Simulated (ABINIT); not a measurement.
## RbBr (Pm-3m): G0W0 in ABINIT against the screening cutoff in the self-energy

How does the gap of RbBr (Pm-3m) converge in the screening cutoff in the self-energy?

Program: ABINIT 10.8.3. Level of theory: LDA and many-body steps on it, plane waves. Results are calculated unless marked as measured.

### Step 1. Set-up

It takes space group Pm-3m (No. 221, cubic). Conventional cell: a = 4.126 Å, b = 4.126 Å, c = 4.126 Å, α = 90.00°, β = 90.00°, γ = 90.00°. Rb has 8 Br at 3.57 Å nearest. Br has 8 Rb at 3.57 Å nearest. Farther neighbours and most contacts between anions are not listed.

The cell and positions are those that the Materials Project relaxed with its own functionals (PBE, PBE+U or r2SCAN), kept fixed. This is not the form that RbBr usually takes at ambient conditions.

### Step 2. Screening, 4×4×4 mesh, 122 bands, screening to 176.9 eV

This step: ABINIT 10.8.3; RPA screening on LDA, plane waves, norm-conserving pseudopotentials.

The RPA dielectric matrix is built and inverted for each q.

File run.abi:

```
acell 3*1.0 Angstrom
rprim 
  4.126077300000 0.000000000000 0.000000000000
  0.000000000000 4.126077300000 0.000000000000
  0.000000000000 0.000000000000 4.126077300000
ntypat 2
znucl 37 35
natom 2
typat 1 2
xred 
  0.000000000000 0.000000000000 0.000000000000
  0.500000000000 0.500000000000 0.500000000000
pp_dirpath "pseudos"
pseudos "Rb.upf, Br.upf"
ecut 18
ngkpt 4 4 4
nshiftk 1
shiftk 0 0 0
kptopt 1
chksymbreak 0
istwfk *1
occopt 1
irdwfk 1
optdriver 3
nband 122
ecuteps 6.5
inclvkb 2
awtr 1
symchi 1
indata_prefix "in"
outdata_prefix "out"
tmpdata_prefix "tmp"
```

Launch:

```
$ OMP_NUM_THREADS=1 mpirun -n 4 abinit run.abi > log
```

The program printed:

```text
.Version 10.8.3 of ABINIT. v10.8.2 released Aug 2026.

 Symmetries : space group Pm -3 m (#221); Bravais cP (primitive cubic)
[... echo of the input left out ...]
== DATASET  1 ==================================================================
-   mpi_nproc: 4, omp_nthreads: 1 (-1 if OMP is not activated)

--- !DatasetInfo
iteration_state: {dtset: 1, }
dimensions: {natom: 2, nkpt: 10, mband: 122, nsppol: 1, nspinor: 1, nspden: 1, mpw: 1750, }
cutoff_energies: {ecut:  18.0, pawecutdg:  -1.0, }
electrons: {nelect:   1.60000000E+01, charge:   0.00000000E+00, occopt:   1.00000000E+00, tsmear:   1.00000000E-02, }

 SCREENING: Calculation of the susceptibility and dielectric matrices

 Based on a program developped by R.W. Godby, V. Olevano, G. Onida, and L. Reining.
 Incorporated in ABINIT by V. Olevano, G.-M. Rignanese, and M. Torrent.
.Using double precision arithmetic ; gwpc =  8

[... cell and pseudopotentials left out ...]
--------------------------------------------------------------------------------

 ==== K-mesh for the wavefunctions ====
 Number of points in the irreducible wedge :    10
[... list of points left out ...]
 Together with 48 symmetry operations and time-reversal symmetry
 yields    64 points in the full Brillouin Zone.

 ==== Q-mesh for the screening function ====
 Number of points in the irreducible wedge :    10
[... list of points left out ...]
 Together with 48 symmetry operations and time-reversal symmetry
 yields    64 points in the full Brillouin Zone.

 setmesh: FFT mesh size selected  =    24x   24x   24
          total number of points  =        13824

 vcoul_init : cutoff-mode = AUXILIARY_FUNCTION
 q-points for optical limit:   1
     1)      0.000010    0.000020    0.000030

- screening: taking advantage of time-reversal symmetry
- Maximum band index for partially occupied states nbvw = 8
- Remaining bands to be divided among processors   nbcw = 114
- Number of bands treated by each node ~28

 Number of electrons calculated from density =   16.0000; Expected =   16.0000
 average of density, n =  0.033753
 r_s =    1.9196
 omega_plasma =   17.7219 [eV]

 calculating chi0 at frequencies [eV] :
  1    0.000000E+00    0.000000E+00
  2    0.000000E+00    1.772194E+01

--------------------------------------------------------------------------------
  q-point number  1        q = ( 0.000000, 0.000000, 0.000000) [r.l.u.]
--------------------------------------------------------------------------------
[... chi0 elements left out ...]
 For q-point:  0.000010 0.000020 0.000030
  dielectric constant =   2.8692
  dielectric constant without local fields =   3.4053

  Average fulfillment of the sum rule on Im[epsilon] for q-point    1 :     86.08  [%]
[... wings left out ...]
  q-point number  2        q = ( 0.250000, 0.000000, 0.000000) [r.l.u.]
--------------------------------------------------------------------------------
[... chi0 elements left out ...]
  Average fulfillment of the sum rule on Im[epsilon] for q-point    2 :     94.22  [%]

 [... 8 further q-points ...]
```

Wall time 35 s (4 MPI ranks of Arm Neoverse V2, shared host); peak memory 0.66 GiB; 2.3 min of CPU time.

Numbers from this step:

```
ε∞ with local fields, on this mesh, along the program's q direction : 2.869
the same without local fields                                       : 3.405
plasma frequency                                                    : 17.72 eV
plane waves in the screening matrix                                 : 389
```

Local fields lower ε∞ by 16 %. On a Γ-centred mesh this coarse the value itself is usually too large, while a short band sum pulls it down.

### Step 3. 0.7 Ha

This step: G0W0 on LDA, plane waves, norm-conserving pseudopotentials.

run.abi: that of step 2 with these lines changed.

```diff
@@ -23,8 +23,17 @@
 irdwfk 1
-optdriver 3
+optdriver 4
 nband 122
-ecuteps 6.5
-inclvkb 2
-awtr 1
-symchi 1
+gwcalctyp 0
+ecutsigx 18
+symsigma 1
+nkptgw 2
+kptgw 
+  0.5000000000 0.5000000000 0.0000000000
+  0.0000000000 0.0000000000 0.0000000000
+bdgw 
+  6 10
+  6 11
+ecuteps 0.7
+irdscr 1
+ppmodel 1
 indata_prefix "in"
```

The program printed:

```text
.Version 10.8.3 of ABINIT. v10.8.2 released Aug 2026.

 Symmetries : space group Pm -3 m (#221); Bravais cP (primitive cubic)
[... echo of the input left out ...]
== DATASET  1 ==================================================================
-   mpi_nproc: 4, omp_nthreads: 1 (-1 if OMP is not activated)

--- !DatasetInfo
iteration_state: {dtset: 1, }
dimensions: {natom: 2, nkpt: 10, mband: 122, nsppol: 1, nspinor: 1, nspden: 1, mpw: 1750, }
cutoff_energies: {ecut:  18.0, pawecutdg:  -1.0, }
electrons: {nelect:   1.60000000E+01, charge:   0.00000000E+00, occopt:   1.00000000E+00, tsmear:   1.00000000E-02, }

 SIGMA: Calculation of the GW corrections

 Based on a program developped by R.W. Godby, V. Olevano, G. Onida, and L. Reining.
 Incorporated in ABINIT by V. Olevano, G.-M. Rignanese, and M. Torrent.
.Using double precision arithmetic ; gwpc =  8

[... cell and pseudopotentials left out ...]
--------------------------------------------------------------------------------

 ==== K-mesh for the wavefunctions ====
 Number of points in the irreducible wedge :    10
[... list of points left out ...]
 Together with 48 symmetry operations and time-reversal symmetry
 yields    64 points in the full Brillouin Zone.

 ==== Q-mesh for screening function ====
 Number of points in the irreducible wedge :    10
[... list of points left out ...]
 Together with 48 symmetry operations and time-reversal symmetry
 yields    64 points in the full Brillouin Zone.

 vcoul_init : cutoff-mode = AUXILIARY_FUNCTION
 q-points for optical limit:   1
     1)      0.000010    0.000020    0.000030
 setmesh: FFT mesh size selected  =    30x   30x   30
          total number of points  =        27000

 Number of electrons calculated from density =   16.0000; Expected =   16.0000
 average of density, n =  0.033753
 r_s =    1.9196
 omega_plasma =   17.7219 [eV]

 === KS Band Gaps ===
  >>>> For spin  1
   Minimum direct gap =   3.8318 [eV], located at k-point      :   0.0000  0.0000  0.0000
   Fundamental gap    =   3.6730 [eV], Top of valence bands at :   0.5000  0.5000  0.0000
                                       Bottom of conduction at :   0.0000  0.0000  0.0000
 SIGMA fundamental parameters:
 PLASMON POLE MODEL  1
 number of plane-waves for SigmaX                 1743
 number of plane-waves for SigmaC and W             19
 number of plane-waves for wavefunctions          1743
 number of bands                                   122
 number of independent spin polarizations            1
 number of spinorial components                      1
 number of k-points in IBZ                          10
 number of q-points in IBZ                          10
 number of symmetry operations                      48
 number of k-points in BZ                           64
 number of q-points in BZ                           64
 number of frequencies for dSigma/dE                 9
 frequency step for dSigma/dE [eV]                0.25
 number of omega for Sigma on real axis              0
 max omega for Sigma on real axis  [eV]           0.00
 zcut for avoiding poles [eV]                     0.10

 EPSILON^-1 parameters (SCR file):
 dimension of the eps^-1 matrix on file            389
 dimension of the eps^-1 matrix used                19
 number of plane-waves for wavefunctions          1743
 number of bands                                   122
 number of q-points in IBZ                          10
 number of frequencies                               2
 number of real frequencies                          1
 number of imag frequencies                          1

 matrix elements of self-energy operator (all in [eV])

 Perturbative Calculation

--- !SelfEnergy_ee
iteration_state: {dtset: 1, }
kpoint     : [   0.500,    0.500,    0.000, ]
spin       : 1
KS_gap     :    4.993
QP_gap     :    7.554
Delta_QP_KS:    2.561
data: !SigmaeeData |
     Band     E0 <VxcDFT>   SigX SigC(E0)      Z dSigC/dE  Sig(E)    E-E0       E
        6  -1.140 -12.018 -16.113   2.302   0.826  -0.210 -13.501  -1.482  -2.622
        7  -1.140 -12.018 -16.113   2.302   0.826  -0.210 -13.501  -1.482  -2.622
        8  -0.062 -12.756 -16.559   2.209   0.833  -0.201 -14.083  -1.326  -1.388
        9   4.931  -7.756  -3.282  -3.038   0.860  -0.163  -6.521   1.234   6.166
       10   5.895  -8.394  -3.752  -3.035   0.859  -0.164  -7.013   1.380   7.275

--- !SelfEnergy_ee
iteration_state: {dtset: 1, }
kpoint     : [   0.000,    0.000,    0.000, ]
spin       : 1
KS_gap     :    3.832
QP_gap     :    6.291
Delta_QP_KS:    2.459
data: !SigmaeeData |
     Band     E0 <VxcDFT>   SigX SigC(E0)      Z dSigC/dE  Sig(E)    E-E0       E
        6  -0.221 -12.661 -16.491   2.209   0.832  -0.202 -14.010  -1.349  -1.570
        7  -0.221 -12.661 -16.491   2.209   0.832  -0.202 -14.010  -1.349  -1.570
        8  -0.221 -12.661 -16.491   2.209   0.832  -0.202 -14.010  -1.349  -1.570
        9   3.611  -7.954  -3.630  -3.033   0.860  -0.162  -6.844   1.110   4.721
       10   5.256  -7.801  -3.306  -3.030   0.859  -0.164  -6.542   1.258   6.515
       11   5.256  -7.801  -3.306  -3.030   0.859  -0.164  -6.542   1.258   6.515

== END DATASET(S) ==============================================================
================================================================================

 -outvars: echo values of variables after computation  --------
           etotal      0.0000000000E+00
            nband         122
             nkpt          10
          spgroup         221
 [... the other variables as echoed above ...]

 Calculation completed.
```

Elapsed: 2.5 s, on 4 MPI ranks; peak memory 0.11 GiB; 9.6 s of CPU time.

This step gave:

| Item | Value |
| --- | --- |
| G0W0 gap on the points computed | 6.109 eV |
| starting gap on the mesh | 3.673 eV |
| k of the valence top | 0.5, 0.5, 0 |
| k of the conduction bottom | 0, 0, 0 |
| Z at the valence top | 0.833 |
| Z at the conduction bottom | 0.86 |
| least direct G0W0 gap on the computed points | 6.291 eV |

### Step 4. 1.3 Ha

run.abi: that of step 3 with these lines changed.

```diff
@@ -35,3 +35,3 @@
   6 11
-ecuteps 0.7
+ecuteps 1.3
 irdscr 1
```

The program printed:

```text
.Version 10.8.3 of ABINIT. v10.8.2 released Aug 2026.

 Symmetries : space group Pm -3 m (#221); Bravais cP (primitive cubic)
[... echo of the input left out ...]
== DATASET  1 ==================================================================
-   mpi_nproc: 4, omp_nthreads: 1 (-1 if OMP is not activated)

--- !DatasetInfo
iteration_state: {dtset: 1, }
dimensions: {natom: 2, nkpt: 10, mband: 122, nsppol: 1, nspinor: 1, nspden: 1, mpw: 1750, }
cutoff_energies: {ecut:  18.0, pawecutdg:  -1.0, }
electrons: {nelect:   1.60000000E+01, charge:   0.00000000E+00, occopt:   1.00000000E+00, tsmear:   1.00000000E-02, }

 SIGMA: Calculation of the GW corrections

 Based on a program developped by R.W. Godby, V. Olevano, G. Onida, and L. Reining.
 Incorporated in ABINIT by V. Olevano, G.-M. Rignanese, and M. Torrent.
.Using double precision arithmetic ; gwpc =  8

[... cell and pseudopotentials left out ...]
--------------------------------------------------------------------------------

 ==== K-mesh for the wavefunctions ====
 Number of points in the irreducible wedge :    10
[... list of points left out ...]
 Together with 48 symmetry operations and time-reversal symmetry
 yields    64 points in the full Brillouin Zone.

 ==== Q-mesh for screening function ====
 Number of points in the irreducible wedge :    10
[... list of points left out ...]
 Together with 48 symmetry operations and time-reversal symmetry
 yields    64 points in the full Brillouin Zone.

 vcoul_init : cutoff-mode = AUXILIARY_FUNCTION
 q-points for optical limit:   1
     1)      0.000010    0.000020    0.000030
 setmesh: FFT mesh size selected  =    30x   30x   30
          total number of points  =        27000

 Number of electrons calculated from density =   16.0000; Expected =   16.0000
[...]
number of omega for Sigma on real axis              0
 max omega for Sigma on real axis  [eV]           0.00
 zcut for avoiding poles [eV]                     0.10

 EPSILON^-1 parameters (SCR file):
 dimension of the eps^-1 matrix on file            389
 dimension of the eps^-1 matrix used                33
 number of plane-waves for wavefunctions          1743
 number of bands                                   122
 number of q-points in IBZ                          10
 number of frequencies                               2
 number of real frequencies                          1
 number of imag frequencies                          1

 matrix elements of self-energy operator (all in [eV])

 Perturbative Calculation

--- !SelfEnergy_ee
iteration_state: {dtset: 1, }
kpoint     : [   0.500,    0.500,    0.000, ]
spin       : 1
KS_gap     :    4.993
QP_gap     :    7.448
Delta_QP_KS:    2.455
data: !SigmaeeData |
     Band     E0 <VxcDFT>   SigX SigC(E0)      Z dSigC/dE  Sig(E)    E-E0       E
        6  -1.140 -12.018 -16.113   2.278   0.816  -0.226 -13.501  -1.483  -2.623
        7  -1.140 -12.018 -16.113   2.278   0.816  -0.226 -13.501  -1.483  -2.623
        8  -0.062 -12.756 -16.559   2.198   0.821  -0.218 -14.073  -1.317  -1.379
[...]
--- !SelfEnergy_ee
iteration_state: {dtset: 1, }
kpoint     : [   0.000,    0.000,    0.000, ]
spin       : 1
KS_gap     :    3.832
QP_gap     :    6.187
Delta_QP_KS:    2.356
data: !SigmaeeData |
     Band     E0 <VxcDFT>   SigX SigC(E0)      Z dSigC/dE  Sig(E)    E-E0       E
[...]
10   5.256  -7.801  -3.306  -3.112   0.857  -0.168  -6.616   1.184   6.441
       11   5.256  -7.801  -3.306  -3.112   0.857  -0.168  -6.616   1.184   6.441

== END DATASET(S) ==============================================================
================================================================================

 -outvars: echo values of variables after computation  --------
           etotal      0.0000000000E+00
            nband         122
             nkpt          10
          spgroup         221
 [... the other variables as echoed above ...]

 Calculation completed.
```

Elapsed: 2.5 s, on 4 MPI ranks; peak memory 0.12 GiB.

Numbers from this step:

```
G0W0 gap on the points computed              : 6.003 eV
starting gap on the mesh                     : 3.673 eV
k of the valence top                         : 0.5, 0.5, 0
k of the conduction bottom                   : 0, 0, 0
Z at the valence top                         : 0.821
Z at the conduction bottom                   : 0.857
least direct G0W0 gap on the computed points : 6.188 eV
```

### Step 5. 2.3 Ha

The self-energy is evaluated for the states that the input lists, and the levels follow from it, in one-shot runs by the linearised quasiparticle equation.

run.abi: that of step 4 with these lines changed.

```diff
@@ -35,3 +35,3 @@
   6 11
-ecuteps 1.3
+ecuteps 2.3
 irdscr 1
```

The program printed:

```text
.Version 10.8.3 of ABINIT. v10.8.2 released Aug 2026.

 Symmetries : space group Pm -3 m (#221); Bravais cP (primitive cubic)
[... echo of the input left out ...]
== DATASET  1 ==================================================================
-   mpi_nproc: 4, omp_nthreads: 1 (-1 if OMP is not activated)

--- !DatasetInfo
iteration_state: {dtset: 1, }
dimensions: {natom: 2, nkpt: 10, mband: 122, nsppol: 1, nspinor: 1, nspden: 1, mpw: 1750, }
cutoff_energies: {ecut:  18.0, pawecutdg:  -1.0, }
[...]
Band     E0 <VxcDFT>   SigX SigC(E0)      Z dSigC/dE  Sig(E)    E-E0       E
[...]
10   5.256  -7.801  -3.306  -3.117   0.855  -0.169  -6.623   1.178   6.434
       11   5.256  -7.801  -3.306  -3.117   0.855  -0.169  -6.623   1.178   6.434

== END DATASET(S) ==============================================================
================================================================================

 -outvars: echo values of variables after computation  --------
           etotal      0.0000000000E+00
            nband         122
             nkpt          10
          spgroup         221
 [... the other variables as echoed above ...]

 Calculation completed.
```

It took 3.5 s on 4 MPI ranks; peak memory 0.47 GiB; 13 s of CPU time.

Numbers from this step:

```yaml
g0w0_gap_on_the_points_computed: 6.124 eV
starting_gap_on_the_mesh: 3.673 eV
k_of_the_valence_top: 0.5, 0.5, 0
k_of_the_conduction_bottom: 0, 0, 0
least_direct_g0w0_gap_on_the_computed_points: 6.3 eV
```

The gap on the mesh goes from 3.67 eV to 6.12 eV, a correction of +2.45 eV.

[end of part 1 of 2]

[Paths, hosts, dates, memory and timing lines, banners, echoed tables and standing remarks are left out of the program output.]

[Logs are printed without paths, hosts, clocks, repeated set-up lines and the standing remarks that a program may print on its own settings, such as how far it seeks lower states.]

[Runs of the session that timed out or met a known fault of the program may be left out.]

[Hosts, paths, dates, database ids (printed as entryN), source tags and the programs' standing remarks are cut or masked in the printed files.]

[G0W0 gaps are taken among the corrected bands and points alone; a level outside them can change the order at an edge.]

[Where the unnamed code stands beside ABINIT at settings called matched, ABINIT's density can come from a denser mesh and the files from another edition; pairs whose starting gaps differed by over 0.03 eV were left out, so agreement reads better than it is.]
